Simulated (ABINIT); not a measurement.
## GeS (Pnma): G0W0 with ABINIT, start to end

How does a plane-wave GW calculation on GeS (Pnma) run from the first input to the gap?

Calculated with ABINIT 10.8.3; PBE and many-body steps on it, plane waves.

**What was measured.**

- Gap 1.78 eV: optical gap: neutral exciton X, direct transition at Gamma, polarized along armchair; exciton binding not added; photoluminescence and reflectance contrast; 5 K; bulk crystal (“Anisotropic Optical and Vibrational Properties of GeS”, 2021, pmc:8624986).

- Gap 1.778 eV: optical gap: free neutral exciton (X) energy extrapolated to 0 K, armchair polarized, from PL; temperature-dependent photoluminescence, O'Donnell fit; 0 K; bulk crystal (about 50 nm thick flake encapsulated in h-BN) (“Optical properties of orthorhombic germanium sulfide: Unveiling the Anisotropic Nature of Wannier Exciton”, 2023, arxiv:2305.00174).

This is a report of a sequence of runs, with most program output left out.

### 1. The structure

The structure is orthorhombic, space group Pnma (No. 62). Conventional cell: a = 10.481 Å, b = 3.646 Å, c = 4.299 Å, α = 90.00°, β = 90.00°, γ = 90.00°. Nearest to Ge lie 3 S at 2.44 to 2.45 Å. Nearest to S lie 3 Ge at 2.44 to 2.45 Å. Farther neighbours and most contacts between anions are not listed.

The cell and positions come from the Crystallography Open Database and are kept as given unless a step says otherwise.

### 2. Ground state

This step: ABINIT 10.8.3; DFT, PBE, plane waves, norm-conserving pseudopotentials.

The ground-state density comes first.

run.abi reads:

```
acell 3*1.0 Angstrom
rprim 
  10.481000000000 0.000000000000 0.000000000000
  0.000000000000 3.646000000000 0.000000000000
  0.000000000000 0.000000000000 4.299000000000
ntypat 2
znucl 32 16
natom 8
typat 1 1 1 1 2 2 2 2
xred 
  0.122100000000 0.250000000000 0.127700000000
  0.377900000000 0.750000000000 0.627700000000
  0.622100000000 0.250000000000 0.372300000000
  0.877900000000 0.750000000000 0.872300000000
  0.849500000000 0.250000000000 0.502300000000
  0.650500000000 0.750000000000 0.002300000000
  0.349500000000 0.250000000000 0.997700000000
  0.150500000000 0.750000000000 0.497700000000
pp_dirpath "pseudos"
pseudos "Ge.upf, S.upf"
ecut 56
ngkpt 2 4 4
nshiftk 1
shiftk 0 0 0
kptopt 1
chksymbreak 0
nband 64
occopt 1
tolvrs 1e-08
nstep 60
prtwf 0
optforces 0
optstress 0
indata_prefix "in"
outdata_prefix "out"
tmpdata_prefix "tmp"
```

Command:

```sh
$ OMP_NUM_THREADS=1 mpirun -n 8 abinit run.abi > log
```

Wall time 4.7 min (8 MPI ranks of Arm Neoverse V2, shared host); peak memory 1.6 GiB.

This step gave:

```yaml
total_energy: -31637.9126 eV
gap: 1.131 eV
k_of_the_valence_top: 0, 0, 0
k_of_the_conduction_bottom: 0, 0, 0
least_direct_gap: 1.131 eV
```

The gap is direct, at Γ.

### 3. Bands along the symmetry lines

Levels along a band path, at the cheap level, show where the edges lie and whether the meshes to come will hold them.

Edit run.abi of step 2 so:

```diff
@@ -21,14 +21,54 @@
 ecut 56
-ngkpt 2 4 4
-nshiftk 1
-shiftk 0 0 0
-kptopt 1
-chksymbreak 0
-nband 64
-occopt 1
-tolvrs 1e-08
-nstep 60
+iscf -2
+irdden 1
+kptopt 0
+nkpt 40
+kpt 
+  0.00000000 0.00000000 0.00000000
+  0.16666667 0.00000000 0.00000000
+  0.33333333 0.00000000 0.00000000
+  0.50000000 0.00000000 0.00000000
+  0.50000000 0.16666667 0.00000000
+  0.50000000 0.33333333 0.00000000
+  0.50000000 0.50000000 0.00000000
+  0.33333333 0.50000000 0.00000000
+  0.16666667 0.50000000 0.00000000
+  0.00000000 0.50000000 0.00000000
+  0.00000000 0.33333333 0.00000000
+  0.00000000 0.16666667 0.00000000
+  0.00000000 0.00000000 0.00000000
+  0.00000000 0.00000000 0.16666667
+  0.00000000 0.00000000 0.33333333
+  0.00000000 0.00000000 0.50000000
+  0.16666667 0.00000000 0.50000000
+  0.33333333 0.00000000 0.50000000
+  0.50000000 0.00000000 0.50000000
+  0.50000000 0.16666667 0.50000000
+  0.50000000 0.33333333 0.50000000
+  0.50000000 0.50000000 0.50000000
+  0.33333333 0.50000000 0.50000000
+  0.16666667 0.50000000 0.50000000
+  0.00000000 0.50000000 0.50000000
+  0.00000000 0.33333333 0.50000000
+  0.00000000 0.16666667 0.50000000
+  0.00000000 0.00000000 0.50000000
+  0.50000000 0.00000000 0.00000000
+  0.50000000 0.00000000 0.16666667
+  0.50000000 0.00000000 0.33333333
+  0.50000000 0.00000000 0.50000000
+  0.00000000 0.50000000 0.00000000
+  0.00000000 0.50000000 0.16666667
+  0.00000000 0.50000000 0.33333333
+  0.00000000 0.50000000 0.50000000
+  0.50000000 0.50000000 0.00000000
+  0.50000000 0.50000000 0.16666667
+  0.50000000 0.50000000 0.33333333
+  0.50000000 0.50000000 0.50000000
+istwfk *1
+nband 63
+nbdbuf 2
+tolwfr 1e-08
+nstep 40
 prtwf 0
-optforces 0
-optstress 0
+prtvol 0
 indata_prefix "in"
```

It took 3.8 min on 8 MPI ranks; peak memory 1.8 GiB; 31 min of CPU time.

Numbers from this step:

- gap: 1.131 eV
- k of the valence top: 0, 0, 0
- k of the conduction bottom: 0, 0, 0
- least direct gap: 1.131 eV

The gap is 1.131 eV, as in the run before at this level.

Electronic bands along the path, in eV, zero at the top of the highest filled band:

```tsv
point	band 53	band 54	band 55	band 56	band 57	band 58	band 59	band 60
Γ	-1.66	-0.85	-0.84	0.00	1.13	2.58	2.79	3.06
X	-1.90	-1.90	-0.36	-0.36	2.42	2.42	2.63	2.63
S	-1.48	-1.48	-1.48	-1.48	1.84	1.84	1.84	1.84
Y	-1.45	-1.45	-1.11	-1.11	1.56	1.56	1.60	1.60
Γ	-1.66	-0.85	-0.84	0.00	1.13	2.58	2.79	3.06
Z	-0.95	-0.95	-0.18	-0.18	1.74	1.74	2.61	2.61
U	-0.73	-0.73	-0.21	-0.21	1.72	1.72	2.47	2.47
R	-1.44	-1.44	-1.44	-1.44	2.85	2.85	2.85	2.85
T	-2.17	-2.17	-1.38	-1.38	3.16	3.16	3.33	3.33
Z	-0.95	-0.95	-0.18	-0.18	1.74	1.74	2.61	2.61
jump to X	-1.90	-1.90	-0.36	-0.36	2.42	2.42	2.63	2.63
U	-0.73	-0.73	-0.21	-0.21	1.72	1.72	2.47	2.47
jump to Y	-1.45	-1.45	-1.11	-1.11	1.56	1.56	1.60	1.60
T	-2.17	-2.17	-1.38	-1.38	3.16	3.16	3.33	3.33
jump to S	-1.48	-1.48	-1.48	-1.48	1.84	1.84	1.84	1.84
R	-1.44	-1.44	-1.44	-1.44	2.85	2.85	2.85	2.85
```

### 4. Empty states on the mesh, 1×4×4 mesh, 189 bands

The sums over transitions need many empty states on a uniform mesh; this step solves for them.

run.abi reads:

```
acell 3*1.0 Angstrom
rprim 
  10.481000000000 0.000000000000 0.000000000000
  0.000000000000 3.646000000000 0.000000000000
  0.000000000000 0.000000000000 4.299000000000
ntypat 2
znucl 32 16
natom 8
typat 1 1 1 1 2 2 2 2
xred 
  0.122100000000 0.250000000000 0.127700000000
  0.377900000000 0.750000000000 0.627700000000
  0.622100000000 0.250000000000 0.372300000000
  0.877900000000 0.750000000000 0.872300000000
  0.849500000000 0.250000000000 0.502300000000
  0.650500000000 0.750000000000 0.002300000000
  0.349500000000 0.250000000000 0.997700000000
  0.150500000000 0.750000000000 0.497700000000
pp_dirpath "pseudos"
pseudos "Ge.upf, S.upf"
ecut 56
ngkpt 1 4 4
nshiftk 1
shiftk 0 0 0
kptopt 1
chksymbreak 0
iscf -2
irdden 1
istwfk *1
nband 189
nbdbuf 16
tolwfr 1e-09
nstep 60
prtvol 0
indata_prefix "in"
outdata_prefix "out"
tmpdata_prefix "tmp"
```

The job ended after 5.3 min (8 MPI ranks; peak memory 1.6 GiB; 43 min of CPU time).

Numbers from this step:

| Property | Result |
| --- | --- |
| gap | 1.131 eV |
| k of the valence top | 0, 0, 0 |
| k of the conduction bottom | 0, 0, 0 |
| least direct gap | 1.131 eV |
| k points computed | 9 |
| lowest point of the top converged band, above the valence top | 37.97 eV |

On this mesh the gap is 1.131 eV.

### 5. Screening, 1×4×4 mesh, 173 bands, screening to 103.4 eV

The RPA dielectric matrix is built and inverted for each q.

This step: RPA screening on PBE, plane waves, norm-conserving pseudopotentials.

Edit run.abi of step 4 so:

```diff
@@ -26,10 +26,11 @@
 chksymbreak 0
-iscf -2
-irdden 1
 istwfk *1
-nband 189
-nbdbuf 16
-tolwfr 1e-09
-nstep 60
-prtvol 0
+occopt 1
+irdwfk 1
+optdriver 3
+nband 173
+ecuteps 3.8
+inclvkb 2
+awtr 1
+symchi 1
 indata_prefix "in"
@@ -37 +38,2 @@
 tmpdata_prefix "tmp"
+gwmem 10
```

Run time: 6.5 min. Hardware: 8 MPI ranks; peak memory 4.1 GiB; 52 min of CPU time.

Numbers from this step:

- ε∞ with local fields, on this mesh, along the program's q direction: 11.83
- the same without local fields: 13.67
- plasma frequency: 30.66 eV
- plane waves in the screening matrix: 393

Local fields lower ε∞ by 13 %. On a Γ-centred mesh this coarse the value itself is usually too large, while a short band sum pulls it down.

### 6. Self-energy, 1×4×4 mesh, 173 bands, screening to 103.4 eV

The self-energy is evaluated for the states that the input lists, and the levels follow from it, in one-shot runs by the linearised quasiparticle equation.

This step: G0W0 on PBE, plane waves, norm-conserving pseudopotentials.

Edit run.abi of step 5 so:

```diff
@@ -29,8 +29,15 @@
 irdwfk 1
-optdriver 3
+optdriver 4
 nband 173
+gwcalctyp 0
+ecutsigx 56
+symsigma 1
+nkptgw 1
+kptgw 
+  0.0000000000 0.0000000000 0.0000000000
+bdgw 
+  55 58
 ecuteps 3.8
-inclvkb 2
-awtr 1
-symchi 1
+irdscr 1
+ppmodel 1
 indata_prefix "in"
```

Run time: 12 s. Hardware: 8 MPI ranks; peak memory 2.8 GiB.

This step gave:

* G0W0 gap on the points computed: 1.675 eV
* starting gap on the mesh: 1.131 eV
* k of the valence top: 0, 0, 0
* k of the conduction bottom: 0, 0, 0
* Z at the valence top: 0.776
* Z at the conduction bottom: 0.794
* least direct G0W0 gap on the computed points: 1.675 eV

The gap on the mesh goes from 1.13 eV to 1.67 eV, a correction of +0.54 eV.

Limits: finite bands, cutoff and mesh; no spin-orbit coupling; coarse k mesh. v1 is the top filled band, c1 the lowest empty one. The levels before and after the correction (eV, zero at the valence-band top of each column):

```tsv
	conduction bottom	valence top
Kohn-Sham	1.13	0.00
G0W0	1.68	0.00
```

```tsv
	level	energy (eV)
Kohn-Sham	Γ v2	-0.840
Kohn-Sham	Γ v1	0.000
Kohn-Sham	Γ c1	1.131
Kohn-Sham	Γ c2	2.585
G0W0	Γ v2	-0.960
G0W0	Γ v1	0.000
G0W0	Γ c1	1.675
G0W0	Γ c2	3.099
```

### 7. Where the time went

Times are wall times on 8 MPI ranks of Arm Neoverse V2, shared host, good to a factor of about two.

```tsv
step	time	share	memory (GiB)
ground state	4.7 min	23 %	1.6
bands along the symmetry lines	3.8 min	19 %	1.8
empty states on the mesh	5.3 min	26 %	1.6
screening	6.5 min	32 %	4.1
self-energy	12 s	1 %	2.8
```

### 8. Summary of results

| Property | Result |
| --- | --- |
| PBE gap | 1.13 eV, direct |
| G0W0 gap on the mesh | 1.67 eV |
| GW settings | 1×4×4 mesh, 173 bands, screening to 103.4 eV, Godby-Needs plasmon pole |
| known limits | not at the basis limit; no spin-orbit coupling; coarse k mesh |

In words: G0W0 moves the gap on the mesh from 1.13 eV to 1.67 eV (+0.54 eV), with Z of 0.78 and 0.79 at the edges. Local fields lower the RPA ε∞ on this mesh from 13.67 to 11.83; a Γ-centred mesh this coarse tends to raise both, most where the direct gap is narrow, while a short band sum lowers them. Only 1 of the mesh's irreducible points was corrected, so a valley elsewhere could overtake. Against experiment, by G0W0@PBE: the direct gap of 1.67 eV lies −0.11 eV from the measured 1.78 eV (exciton, 5 K, 2021); the direct gap of 1.67 eV lies −0.10 eV from the measured 1.778 eV (exciton, 0 K, encapsulated, 2023). An exciton line or allowed optical edge lies below the quasiparticle gap by the binding energy; a forbidden edge can push the onset above it. The calculation has static nuclei and no excitons; a measured gap holds zero-point and thermal motion, which mostly lowers it. Bands and cutoff are finite, so the gap is not at the basis limit. The miss can reach some tenths of an eV and take either sign; the mesh is an error of its own. In the G0W0 run levels were corrected at 1 k point alone, so a gap called «on the mesh» is the least over those, and an edge elsewhere would be missed. The 1×4×4 mesh is coarse for this cell, which bears on the long-range parts of exchange and screening. The many-body steps are scalar-relativistic: spin-orbit coupling is not in them.

[Paths, hosts, dates, memory and timing lines, banners, echoed tables and standing remarks are left out of the program output.]

[Logs are printed without paths, hosts, clocks, repeated set-up lines and the standing remarks that a program may print on its own settings, such as how far it seeks lower states.]

[Runs of the session that timed out or met a known fault of the program may be left out.]

[Hosts, paths, dates, database ids (printed as entryN), source tags and the programs' standing remarks are cut or masked in the printed files.]

[G0W0 gaps are taken among the corrected bands and points alone; a level outside them can change the order at an edge.]

[Where the unnamed code stands beside ABINIT at settings called matched, ABINIT's density can come from a denser mesh and the files from another edition; pairs whose starting gaps differed by over 0.03 eV were left out, so agreement reads better than it is.]
